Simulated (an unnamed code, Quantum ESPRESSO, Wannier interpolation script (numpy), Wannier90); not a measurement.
# NbW: intrinsic spin Hall effect, part 3 of 3

How well does NbW turn a charge current into a spin current?

Quantum ESPRESSO and Wannier90; PBE, plane waves, spinors with spin–orbit coupling; Wannier interpolation.

So far. Step 8 (Sums over the zone): The model follows the run's bands within 1.5 eV of the Fermi energy to 30 meV r.m.s. and 137 meV at worst, inside the 50 and 400 meV that were set as limits. Step 8 (Sums over the zone): On the meshes from coarse to fine the spin Hall component z:xy at 100 K reads -639, -628 and -606 (hbar/e) S/cm. The last step changes it by about 4 %, in the same direction as the step before and not much less, so it is still drifting.

### 9. Spin Hall conductivity by postw90

Level of this step: PBE plane-wave DFT on spinors with spin-orbit coupling, PseudoDojo norm-conserving fully relativistic potentials; Wannier interpolation, rigid bands, intrinsic parts (Wannier90).

postw90 gives one component by its own formula, as a check of size and sign.

w.win reads:

```
(the same file with)
berry = true
berry_task = shc
shc_method = qiao
berry_kmesh = 15 15 9
shc_alpha = 1
shc_beta = 2
shc_gamma = 3
kubo_adpt_smr = false
kubo_smr_fixed_en_width = 0.05
fermi_energy_min = 18.8398
fermi_energy_max = 20.8398
fermi_energy_step = 0.1
```

Started as:

```console
> OMP_NUM_THREADS=1 mpirun -n 2 postw90.x w > shc.out
```

Log:

```text
[excerpt: banners, tables of k-points and intermediate centres left out]
                                    SYSTEM
                                    ------
                              Lattice Vectors (Ang)
                    a_1     1.617429  -2.273627   0.000000
                    a_2     1.617429   2.273627   0.000000
                    a_3     0.000000   0.000000   4.598495
                   Unit Cell Volume:      33.82129  (Ang^3)
                        Reciprocal-Space Vectors (Ang^-1)
                    b_1     1.942337  -1.381754   0.000000
                    b_2     1.942337   1.381754  -0.000000
                    b_3    -0.000000   0.000000   1.366357
 *----------------------------------------------------------------------------*
 |   Site       Fractional Coordinate          Cartesian Coordinate (Ang)     |
 +----------------------------------------------------------------------------+
 | nb   1   0.00000   0.00000   0.00000   |    0.00000   0.00000   0.00000    |
 | w    1   0.50000   0.50000   0.50000   |    1.61743   0.00000   2.29925    |
 *----------------------------------------------------------------------------*
 *-------------------------------- POSTW90 -----------------------------------*
 |  Number of Wannier Functions               :                36             |
 |  Number of electrons per state             :                 1             |
 |  Scissor shift applied to conduction bands :             0.000             |
 |  Number of valence bands                   :       not defined             |
 |  Fermi energy     :      21 steps from   18.840 to   20.840 eV             |
 |  Output verbosity (1=low, 5=high)          :                 1             |
 |  Timing Level (1=low, 5=high)              :                 1             |
[... cut ...]
 +----------------------------------------------------------------------------+
 | Completeness relation is fully satisfied [Eq. (B1), PRB 56, 12847 (1997)]  |
 +----------------------------------------------------------------------------+
 |                  b_k Vectors (Ang^-1) and Weights (Ang^2)                  |
 |                  ----------------------------------------                  |
 |            No.         b_k(x)      b_k(y)      b_k(z)        w_b           |
 |            ---        --------------------------------     --------        |
 +----------------------------------------------------------------------------+
 |                           b_k Directions (Ang^-1)                          |
 |                           -----------------------                          |
 |            No.           x           y           z                         |
 |            ---        --------------------------------                     |
 +----------------------------------------------------------------------------+
 Reading restart information from file w.chk :
 written on   at 22:17:11 ... done
 Reading overlaps from w.mmn in get_AA_R
 Reading spin matrices from w.spn in get_SS_R : Created
 Reading spin matrices from w.spn in get_SHC_R : Created
 Reading overlaps from w.mmn in get_SHC_R
 Properties calculated in module  b e r r y
   * Spin Hall Conductivity
     Qiao's SHC (Phys.Rev.B 98.214402)
     Fermi energy scan
 Calculation started
   k-points       wall      diff
 Interpolation grid: 15 15 9
 Using fixed smearing
       fixed smearing width    0.050 eV
 Output data files related to Spin Hall conductivity:
   * w-shc-fermiscan.dat
 All done: postw90 exiting
```

T = 0 K, mesh [15, 15, 9]. Table of spin Hall conductivity, z:xy by shift of the Fermi energy, zero at the Fermi energy typed for the model:

| shift of the Fermi energy (eV) | spin Hall conductivity, z:xy ((hbar/e) S/cm) |
| --- | --- |
| -1.000 | -251 |
| -0.900 | -12 |
| -0.800 | -117 |
| -0.700 | -457 |
| -0.600 | -550 |
| -0.500 | -768 |
| -0.400 | -586 |
| -0.300 | -425 |
| -0.200 | -677 |
| -0.100 | -558 |
| 0.000 | -574 |
| 0.100 | -652 |
| 0.200 | -681 |
| 0.300 | -663 |
| 0.400 | -562 |
| 0.500 | -462 |
| 0.600 | -462 |
| 0.700 | -452 |
| 0.800 | -498 |
| 0.900 | -516 |
| 1.000 | -522 |

The scan is centred on the Fermi energy typed for the model. At zero temperature and on this coarse mesh it is a rough check: at zero shift it gives -574, and the dense sum at 100 K gave -606 for this component. The two also damp close pairs of states differently (0.05 and 0.02 eV), which matters where spin–orbit splittings are that small.

### 10. By hand

The volume an atom is 16.91 Å³, and its cube root, d = 2.57 Å, serves as a length scale. One conductance quantum over that length gives (e²/h)/d = 3.874×10⁻⁵ S / 2.57×10⁻⁸ cm = 1507 S/cm. The computed -606 (ħ/e) × S/cm is -0.40 of that. For a sample with a resistivity of 50 μΩ cm (σ = 2×10⁴ S/cm, a value assumed for the example) the spin Hall angle, θ = (2e/ħ) σ_s/σ, would be 2 × -606/20000 = -6.1 %; authors who leave out the factor 2 quote half of that.

### 11. What came out

```json
{
  "spin Hall conductivity z:xy (spin:current,field) at 100 K": "-606 (hbar/e) S/cm",
  "orbital Hall conductivity z:xy at 100 K, atom-centred L of d and f shells and p of p-block atoms": "4526 (hbar/e) S/cm",
  "Wannier functions": "36, miss along the path 30 meV r.m.s. near the Fermi energy"
}
```

The spin Hall conductivity z:xy is -606 (hbar/e) S/cm, a sizeable value. Within ±1.0 eV this spin Hall component is largest in size, about -775, with the Fermi energy shifted by 0.20 eV; away from zero shift the mesh wasn't checked. Along the transition series the intrinsic spin Hall conductivity tends to be negative up to about seven s and d electrons an atom and positive beyond, following the sign of L·S. This crystal has 5.5, and its sign follows the trend. Only the intrinsic part is computed; wherever there are carriers, scattering adds side-jump and skew parts of either sign. The cell comes from a database of computed structures and need not be a phase that has been made.

[Logs and program files are shortened in this print: banners, set-up blocks, solver, clock and traceback lines can be left out without a mark of their own.]

[Logs are printed without paths, hosts, clocks, repeated set-up lines and the standing remarks that a program may print on its own settings, such as how far it seeks lower states.]

[Hosts, paths, dates, database ids (printed as entryN), source tags and the programs' standing remarks are cut or masked in the printed files.]

[Where a cell is said to come from a database of computed structures, the database is the Materials Project.]

[Lattice constants of own cells that a recipe calls measured were typed without a cited source.]

[This study's Quantum ESPRESSO runs used version 7.5.]
